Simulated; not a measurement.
# Charge state −1 of Li_i (4-fold void) in Li3As (P6_3/mmc)

Aim: the structure, spin and electronic states of Li_i (4-fold void) in Li3As (P6_3/mmc) with charge −1. The model is a cell of 72 host atoms with 1 Li put in.

Program: an electronic-structure code. Level of theory: plane-wave PAW DFT, PBEsol; relaxation and single points of a defect supercell at fixed charge in a uniform background. Results are calculated unless marked as measured.

**1. The starting structure**

The cell holds 73 atoms: 55 Li and 18 As. Its edges and angles: a = 12.987 Å, b = 12.987 Å, c = 7.729 Å, α = 90.0°, β = 90.0°, γ = 120.0°. It derives from Li3As (space group P6_3/mmc). Nearest the centre at fractional (0.281, 0.281, 0.000): Li73 at 0.00 Å, Li6 at 2.05 Å, Li4 at 2.05 Å, Li34 at 2.05 Å, Li33 at 2.05 Å, Li30 at 2.67 Å, Li12 at 2.67 Å, As8 at 2.74 Å. The cell carries charge −1.

Structure file:

```xyz
73
Lattice="12.9871 0.0000 0.0000 -6.4935 11.2472 0.0000 0.0000 0.0000 7.7292" Properties=species:S:1:pos:R:3 pbc="T T T"
Li    0.0000    0.0000    1.9323
Li    0.0000    0.0000    5.7969
Li    0.0000    2.4994    4.5188
Li    2.1645    1.2497    0.6542
Li    2.1645    1.2497    3.2104
Li    0.0000    2.4994    7.0750
As    0.0000    2.4994    1.9323
As    2.1645    1.2497    5.7969
Li   -2.1645    3.7491    1.9323
Li   -2.1645    3.7491    5.7969
Li   -2.1645    6.2484    4.5188
Li    0.0000    4.9987    0.6542
Li    0.0000    4.9987    3.2104
Li   -2.1645    6.2484    7.0750
As   -2.1645    6.2484    1.9323
As    0.0000    4.9987    5.7969
Li   -4.3290    7.4981    1.9323
Li   -4.3290    7.4981    5.7969
Li   -4.3290    9.9975    4.5188
Li   -2.1645    8.7478    0.6542
Li   -2.1645    8.7478    3.2104
Li   -4.3290    9.9975    7.0750
As   -4.3290    9.9975    1.9323
As   -2.1645    8.7478    5.7969
Li    4.3290    0.0000    1.9323
Li    4.3290    0.0000    5.7969
Li    4.3290    2.4994    4.5188
Li    6.4935    1.2497    0.6542
Li    6.4935    1.2497    3.2104
Li    4.3290    2.4994    7.0750
As    4.3290    2.4994    1.9323
As    6.4935    1.2497    5.7969
Li    2.1645    3.7491    1.9323
Li    2.1645    3.7491    5.7969
Li    2.1645    6.2484    4.5188
Li    4.3290    4.9987    0.6542
Li    4.3290    4.9987    3.2104
Li    2.1645    6.2484    7.0750
As    2.1645    6.2484    1.9323
As    4.3290    4.9987    5.7969
Li    0.0000    7.4981    1.9323
Li    0.0000    7.4981    5.7969
Li    0.0000    9.9975    4.5188
Li    2.1645    8.7478    0.6542
Li    2.1645    8.7478    3.2104
Li    0.0000    9.9975    7.0750
As    0.0000    9.9975    1.9323
As    2.1645    8.7478    5.7969
Li    8.6581    0.0000    1.9323
Li    8.6581    0.0000    5.7969
Li    8.6581    2.4994    4.5188
Li   10.8226    1.2497    0.6542
Li   10.8226    1.2497    3.2104
Li    8.6581    2.4994    7.0750
As    8.6581    2.4994    1.9323
As   10.8226    1.2497    5.7969
Li    6.4935    3.7491    1.9323
Li    6.4935    3.7491    5.7969
Li    6.4935    6.2484    4.5188
Li    8.6581    4.9987    0.6542
Li    8.6581    4.9987    3.2104
Li    6.4935    6.2484    7.0750
As    6.4935    6.2484    1.9323
As    8.6581    4.9987    5.7969
Li    4.3290    7.4981    1.9323
Li    4.3290    7.4981    5.7969
Li    4.3290    9.9975    4.5188
Li    6.4935    8.7478    0.6542
Li    6.4935    8.7478    3.2104
Li    4.3290    9.9975    7.0750
As    4.3290    9.9975    1.9323
As    6.4935    8.7478    5.7969
Li    1.8236    3.1585    0.0000
```

Screening for the image-charge correction: ε∞ = (7.53, 7.53, 7.64), ε0 = (12.05, 12.05, 12.19), computed on the host (DFPT, PBEsol).

The cell's shortest repeat is 7.7 Å.

**2. Geometry, PBEsol**

The atoms start from small random displacements, which break the site symmetry. Forces are taken at one point at (¼, ¼, ¼). The cell holds 1 electron more than the neutral one, with a uniform background that keeps it neutral on the whole.

qm1.relax/input.yaml

```yaml
crystal:
  lattice:
    - [4.32903254, -3.0e-08, 0.0]
    - [-2.16451625, 3.74905217, 0.0]
    - [0.0, 0.0, 7.72919094]
  atoms:
    - { symbol: Li, position: [0.0, 0.0, 0.25] }
    - { symbol: Li, position: [0.0, 0.0, 0.75] }
    - { symbol: Li, position: [0.33333333, 0.66666667, 0.58463474] }
    - { symbol: Li, position: [0.66666667, 0.33333333, 0.08463474] }
    - { symbol: Li, position: [0.66666667, 0.33333333, 0.41536526] }
    - { symbol: Li, position: [0.33333333, 0.66666667, 0.91536526] }
    - { symbol: As, position: [0.33333333, 0.66666667, 0.25] }
    - { symbol: As, position: [0.66666667, 0.33333333, 0.75] }
  supercell: [3, 3, 1]
  defects: [{ interstitial: { symbol: Li, position: [0.28083, 0.28083, 0.0] } }]
total_charge: -1
basis:
  ecutwfc: 420
  xc_grid: 2
hamiltonian:
  xc: pbesol
kpoints:
  mp_grid: { grid: [1, 1, 1], shift: [0.25, 0.25, 0.25] }
scf:
  occupations: { method: fixed }
  max_iter: 60
output:
  forces: true
  charged_corrections:
    epsilon: [7.53, 7.53, 7.64]
    static_epsilon: [12.05, 12.05, 12.19]
relax:
  f_tol: 0.01
  max_steps: 80
  random_displacement: { seed: 9514 }
checkpoint:
  write: "../qm1.relax.run"
  compress: false
  write_wavefunctions: true
  write_every: 100000
```

The run is started by

```sh
$ dft run input.yaml --threads 4 --pin off --max-ram 6594MiB --backend cpu --events-out ev --progress --plain --runs-dir out
```

Numbers of over 12 decimals in the logs are rounded to 6 here.

Log:

```text
[... repeated set-up lines and file paths are left out, and long positions are rounded to six places ...]
Engine: dft, aarch64-unknown-linux-gnu
Pseudopotentials: kind: paw
Pseudopotential: Li, paw, valence charge 3, recommended cutoff 420 eV (normal), Li.paw
Pseudopotential: As, paw, valence charge 15, recommended cutoff 420 eV (normal), As.paw
Functional definition: PBEsol
  exchange = pbesol_x
  correlation = pbesol_c
Crystal: 73 atoms, lattice volume = 1128.987 Å³
Basis set: ecut = 420 eV, 22093 PW (Γ), exchange–correlation on 180×180×108 points (8 copies of the dense FFT grid, shifted against one another)
Bands: 291, of which v1, the nominal top of the filled ones, is band 218 counted from 1 (217 counted from 0)
Symmetry: 1 space group operations
k-points: 1
Non-local potential: Li, projectors of the file, l = 0: 3, l = 1: 2, l = 2: 1
Non-local potential: As, projectors of the file, l = 0: 2, l = 1: 2, l = 2: 3, l = 3: 1
PAW form: soft (Blöchl's): semilocal exchange-correlation on the pseudo side does not see the compensation charge
PAW frozen core: As, regenerated for the run's functional, and the local potential with it (the file was generated under x = pbe(κ = 0.804, μ = 0.219515), c = pbe(β = 0.066725))
PAW one-centre angular grid: Li, 110 points (default); XC on 64 Gauss nodes
PAW one-centre angular grid: As, 590 points (default); XC on 64 Gauss nodes
Initial density: superposition of atomic densities (neutral atoms scaled as one to the charged cell's electrons: chi_scale 0, normalization atom), corrected by the library's trained network
Initial wavefunctions: pseudopotential atomic-orbital guess
Functional: x = pbesol(κ = 0.804, μ = 0.123457), c = pbesol(β = 0.046)
SCF iter   1: F=—  HF=-97843.084853 eV  |F-HF|=—  |Δ(HF+E_count)|=         —  Δρ=7.46e-3  dr2=1.66e0  ethr=1.77e-3  ⟨swp⟩=5.0  Hψ=811  notcnv=0  defer=70
preconditioner: auto → Resta (q_TF=auto, 2.328 Å⁻¹)  ε∞=3.4  [insulator: Δε(μ)=0.186 eV  Ē_g=8.541 eV  n_scr=232 (ndim 8)  ℏωp=13.4 eV  f_vac=0.000  ε∞_Penn≈3.4]
SCF iter   2: F=—  HF=-97842.649518 eV  |F-HF|=—  |Δ(HF+E_count)|=   4.35e-1  Δρ=3.36e-3  dr2=2.97e-1  ethr=3.81e-4  ⟨swp⟩=3.0  Hψ=465  notcnv=0  defer=70
SCF iter   3: F=—  HF=-97842.578945 eV  |F-HF|=—  |Δ(HF+E_count)|=   7.06e-2  Δρ=1.78e-3  dr2=1.12e-1  ethr=6.81e-5  ⟨swp⟩=3.0  Hψ=282  notcnv=0  defer=71
SCF iter   4: F=—  HF=-97842.561528 eV  |F-HF|=—  |Δ(HF+E_count)|=   1.74e-2  Δρ=6.40e-4  dr2=1.28e-2  ethr=2.57e-5  ⟨swp⟩=3.0  Hψ=282  notcnv=0  defer=71
SCF iter   5: F=—  HF=-97842.560189 eV  |F-HF|=—  |Δ(HF+E_count)|=   1.34e-3  Δρ=2.63e-4  dr2=1.30e-3  ethr=2.93e-6  ⟨swp⟩=3.0  Hψ=388  notcnv=0  defer=71
SCF iter   6: F=—  HF=-97842.560259 eV  |F-HF|=—  |Δ(HF+E_count)|=   6.98e-5  Δρ=6.95e-5  dr2=1.93e-4  ethr=2.97e-7  ⟨swp⟩=2.0  Hψ=295  notcnv=0  defer=70
SCF iter   7: F=—  HF=-97842.560252 eV  |F-HF|=—  |Δ(HF+E_count)|=   7.07e-6  Δρ=3.33e-5  dr2=3.65e-5  ethr=4.43e-8  ⟨swp⟩=2.0  Hψ=278  notcnv=0  defer=70
SCF iter   8: F=—  HF=-97842.560250 eV  |F-HF|=—  |Δ(HF+E_count)|=   2.20e-6  Δρ=9.92e-6  dr2=2.67e-6  ethr=8.38e-9  ⟨swp⟩=2.0  Hψ=277  notcnv=0  defer=70
SCF iter   9: F=-97842.560250 eV  HF=-97842.560250 eV  |F-HF|=9.58e-8  |Δ(HF+E_count)|=   8.02e-8  Δρ=2.75e-6  dr2=2.15e-7  ethr=5.73e-10  ⟨swp⟩=4.0  Hψ=743  notcnv=0
SCF 1 converged in 9 iterations: F = -97842.560250 eV  dr2 = 2.15e-7
  greatest PAW one-centre occupation: 1.000 electrons in one spin orbital (limit 2), on the Li atom at site 32 (counted from 0), in its partial waves of l = 0
relax step   1: F+E_penalty+E_count = -97842.56024980 eV  Δ(F+E_penalty+E_count) = +0.000e0 eV  max|allowed force component| = 1.730e0 eV/Å  Δτ_max = 0.0000 Å  (9 SCF iters, dr2 threshold 2.50e-6 eV, accepted)
[... the SCF cycles and remarks between the steps are left out from here to the last step ...]
relax step   2: F+E_penalty+E_count = -97843.98781232 eV  Δ(F+E_penalty+E_count) = -1.428e0 eV  max|allowed force component| = 1.156e0 eV/Å  Δτ_max = 0.1912 Å  (6 SCF iters, dr2 threshold 1.00e-4 eV, accepted)
relax step   3: F+E_penalty+E_count = -97844.43835585 eV  Δ(F+E_penalty+E_count) = -4.505e-1 eV  max|allowed force component| = 6.209e-1 eV/Å  Δτ_max = 0.1949 Å  (6 SCF iters, dr2 threshold 8.35e-5 eV, accepted)
relax step   4: F+E_penalty+E_count = -97844.63817760 eV  Δ(F+E_penalty+E_count) = -1.998e-1 eV  max|allowed force component| = 2.571e-1 eV/Å  Δτ_max = 0.2000 Å  (5 SCF iters, dr2 threshold 1.00e-4 eV, accepted)
relax step   5: F+E_penalty+E_count = -97844.69612411 eV  Δ(F+E_penalty+E_count) = -5.795e-2 eV  max|allowed force component| = 5.670e-2 eV/Å  Δτ_max = 0.2000 Å  (6 SCF iters, dr2 threshold 1.13e-5 eV, accepted)
relax step   6: F+E_penalty+E_count = -97844.52755492 eV  Δ(F+E_penalty+E_count) = +1.686e-1 eV  max|allowed force component| = 2.774e-1 eV/Å  Δτ_max = 0.1564 Å  (8 SCF iters, dr2 threshold 2.01e-7 eV, rejected (line search))
relax step   7: F+E_penalty+E_count = -97844.70307499 eV  Δ(F+E_penalty+E_count) = -6.951e-3 eV  max|allowed force component| = 1.968e-2 eV/Å  Δτ_max = 0.0760 Å  (8 SCF iters, accepted)
relax step   8: F+E_penalty+E_count = -97844.70390854 eV  Δ(F+E_penalty+E_count) = -8.335e-4 eV  max|allowed force component| = 2.367e-2 eV/Å  Δτ_max = 0.0449 Å  (7 SCF iters, accepted)
relax step   9: F+E_penalty+E_count = -97844.69343190 eV  Δ(F+E_penalty+E_count) = +1.048e-2 eV  max|allowed force component| = 6.894e-2 eV/Å  Δτ_max = 0.0246 Å  (7 SCF iters, rejected (line search))
SCF iter   1: F=—  HF=-97844.705556 eV  |F-HF|=—  |Δ(HF+E_count)|=         —  Δρ=1.45e-3  dr2=8.81e-3  ethr=1.99e-5  ⟨swp⟩=5.0  Hψ=441  notcnv=0  defer=71
SCF iter   2: F=—  HF=-97844.704784 eV  |F-HF|=—  |Δ(HF+E_count)|=   7.72e-4  Δρ=7.74e-4  dr2=2.71e-3  ethr=2.02e-6  ⟨swp⟩=1.0  Hψ=299  notcnv=0  defer=70
SCF iter   3: F=—  HF=-97844.704487 eV  |F-HF|=—  |Δ(HF+E_count)|=   2.97e-4  Δρ=5.99e-5  dr2=1.78e-4  ethr=6.22e-7  ⟨swp⟩=2.0  Hψ=278  notcnv=0  defer=68
SCF iter   4: F=—  HF=-97844.704461 eV  |F-HF|=—  |Δ(HF+E_count)|=   2.62e-5  Δρ=2.76e-5  dr2=2.35e-5  ethr=4.09e-8  ⟨swp⟩=2.0  Hψ=278  notcnv=0  defer=68
SCF iter   5: F=—  HF=-97844.704553 eV  |F-HF|=—  |Δ(HF+E_count)|=   9.19e-5  Δρ=8.71e-6  dr2=2.94e-6  ethr=5.39e-9  ⟨swp⟩=2.0  Hψ=278  notcnv=0  defer=68
SCF iter   6: F=—  HF=-97844.704553 eV  |F-HF|=—  |Δ(HF+E_count)|=   1.57e-7  Δρ=3.36e-6  dr2=3.53e-7  ethr=6.75e-10  ⟨swp⟩=2.0  Hψ=278  notcnv=0  defer=68
SCF iter   7: F=-97844.704553 eV  HF=-97844.704553 eV  |F-HF|=1.22e-8  |Δ(HF+E_count)|=   8.66e-9  Δρ=1.10e-6  dr2=2.72e-8  ethr=2.29e-11  ⟨swp⟩=4.0  Hψ=695  notcnv=0
SCF 10 converged in 7 iterations: F = -97844.704553 eV  dr2 = 2.72e-8
relax step  10: F+E_penalty+E_count = -97844.70455273 eV  Δ(F+E_penalty+E_count) = -6.442e-4 eV  max|allowed force component| = 6.303e-3 eV/Å  Δτ_max = 0.0082 Å  (7 SCF iters, accepted)
NSCF: frozen V_eff on 1 k-points
the band table was solved once a step of the walk had ended and its energy, with any forces and stress, was formed, with the checks that follow a solve (1217 applications of the Hamiltonian). They found nothing against the state; [...]
SCF converged after 7 iterations
Free energy (F): -97844.704553 eV
Harris-Foulkes:  -97844.704553 eV  (|F-HF|=1.22e-8)
Internal energy: -97844.704553 eV  (E = F + TS)
E sigma→0 (E₀):  -97844.704553 eV
Fermi energy:    5.785197 eV
--- Per-component energies (eV) ---
  E_band       = -9671.203245
  E_kinetic    = 3108.581556
  E_local      = -44769.045657  (includes V_loc(G=0)·N_el)
  E_nonlocal   = -13843.783827
  E_hartree    = 22278.281582
  E_xc         = -2025.580371
  E_vxc        = -2218.790701  (∫ρ·V_xc dr)
  E_paw        = -33365.134116  (= ΣΔE_a)
  E_vpaw       = 3495.272124  (= ΣTr[D̂ρ^β])
  E_aug_tail   = 0.000913  (compensation charges beyond the density's cutoff)
  E_ewald      = -29245.420350
  E_core_change = 17.395716  (= ΣΔE_core)
  E_smearing   = -0.000000  (= −TS)
  E_closure    = -0.000000  (closes the sum)
  E_deformation_potential = -13.368883  (in the stress; not in F)
  Σ components = -97844.704553   (vs F -97844.704553, Δ=0.00e0)
--- Forces (eV/Å), atoms counted from 1 ---
  atom   1  Li     0.00036129    -0.00024670     0.00004419
  atom   2  Li    -0.00059532    -0.00003138    -0.00002024
  [... 1 atom left out ...]
  atom   4  Li     0.00089882    -0.00116686     0.00021424
  [... 1 atom left out ...]
  atom   6  Li     0.00207996     0.00194937    -0.00116127
  atom   7  As     0.00213714    -0.00132570    -0.00118653
  atom   8  As    -0.00044406     0.00266416     0.00152732
  [... 3 atoms left out ...]
  atom  12  Li    -0.00157188     0.00125827    -0.00229686
  [... 17 atoms left out ...]
  atom  30  Li     0.00111335    -0.00013697    -0.00036219
  [... 2 atoms left out ...]
  atom  33  Li     0.00156663     0.00026494     0.00360365
  atom  34  Li    -0.00283648     0.00047113     0.00630286
  [... 3 atoms left out ...]
  atom  38  Li    -0.00178900    -0.00156199    -0.00082576
  [... 34 atoms left out ...]
  atom  73  Li    -0.00142726    -0.00261024    -0.00465222
  max |Σ_I F_I| component: 5.36e-6 eV/Å
--- Charged-cell corrections in eV (Makov–Payne, q = -1.000 e, ε = [12.050, 12.050, 12.190]) ---
  F (periodic)     = -97844.704553  (uncorrected; the corrections below are reported, never added to it)
  E_corr1          = +0.152154  (monopole, q²α_M/2ε̄L, of the cell on which ε is isotropic)
  F Makov-Payne    = -97844.552399  (F + E_corr1; no measured alignment; for a localised charge, not one spread in a band: unchecked)
  no potential alignment in this run, which stands beside a crystal: run the host's input off dft write-host-input, and read the two finished runs by dft place-levels (neither reads a slab, a wire or a sheet, whose cell leaves a vacuum)
--- Band table (eV) ---
  k-point 0: bands = ["-41.2890", "-40.6388", "-40.6320", "-40.6285", [... 283 left out ...] "10.6932", "10.7426", "10.8326", "10.8767"]
--- Relaxed structure (10 steps of the walk, 8 accepted, 0 SCFs on fresh bases) ---
  F+E_penalty+E_count = -97844.70455273 eV   max|allowed force component| = 6.303e-3 eV/Å
  atoms:
    - { symbol: Li, position: [-0.001374, 0.000857, 0.248163] }
    - { symbol: Li, position: [0.001076, -0.002477, 0.739413] }
    [... 1 atom left out ...]
    - { symbol: Li, position: [0.219382, 0.103905, 0.093815] }
    [... 1 atom left out ...]
    - { symbol: Li, position: [0.101481, 0.212801, 0.906285] }
    - { symbol: As, position: [0.112547, 0.226800, 0.238414] }
    - { symbol: As, position: [0.226599, 0.113262, 0.759584] }
    [... 3 atoms left out ...]
    - { symbol: Li, position: [0.216993, 0.445407, 0.087564] }
    [... 17 atoms left out ...]
    - { symbol: Li, position: [0.451180, 0.217168, 0.913869] }
    [... 2 atoms left out ...]
    - { symbol: Li, position: [0.330243, 0.334075, 0.307449] }
    - { symbol: Li, position: [0.335839, 0.330890, 0.664596] }
    [... 3 atoms left out ...]
    - { symbol: Li, position: [0.446046, 0.561837, 0.908806] }
    [... 34 atoms left out ...]
    - { symbol: Li, position: [0.331985, 0.329130, -0.020302] }
```

The job ended after 1.8 min (4 threads of Arm Neoverse V2, shared host; peak memory 2 GiB).

Step by step:

| step | energy less that of the first step (eV) | largest force component (eV/Å) |
| --- | --- | --- |
| 1 | 0.0000 | 1.7304 |
| 2 | -1.4276 | 1.1558 |
| 3 | -1.8781 | 0.6209 |
| 4 | -2.0779 | 0.2571 |
| 5 | -2.1359 | 0.0567 |
| 6 | -1.9673 | 0.2774 |
| 7 | -2.1428 | 0.0197 |
| 8 | -2.1437 | 0.0237 |
| 9 | -2.1332 | 0.0689 |
| 10 | -2.1443 | 0.0063 |

Relaxation steps 6, 9 were tried and not accepted.

The atoms that moved most (Å, from the sites as typed, ahead of the random displacement, the mean shift of all atoms taken out):

```
atom      dx      dy      dz  length
Li73   0.346   0.550  -0.152   0.667
Li34   0.044  -0.021  -0.655   0.657
Li33  -0.050   0.015   0.449   0.452
As16   0.120  -0.072   0.034   0.143
 Li6  -0.069  -0.100  -0.065   0.137
Li18   0.007  -0.016   0.135   0.136
As40  -0.018  -0.085   0.098   0.131
Li30   0.116  -0.051  -0.006   0.126
```

The largest force component ends at 0.0063 eV/Å, within the tolerance of 0.01 eV/Å. The energy fell by 2.14 eV, counted from the randomly displaced start.

Neighbours of Li73 at the end:

```csv
atom,distance (Å)
Li34,2.436
Li33,2.534
Li30,2.650
Li6,2.654
Li38,2.674
Li4,2.682
Li36,2.714
Li12,2.731
```

(Continued in part 2 of 2.)

[Logs are printed without paths, hosts, clocks, repeated set-up lines and the standing remarks that a program may print on its own settings, such as how far it seeks lower states.]

[Hosts, paths, dates, database ids (printed as entryN), source tags and the programs' standing remarks are cut or masked in the printed files.]

[A defect's name tells the site on which it was built; relaxed atoms can leave that site.]

[For some hosts the program warned that the k-mesh of the response run may be too coarse for force constants and the static dielectric constant; such warnings are not shown here.]
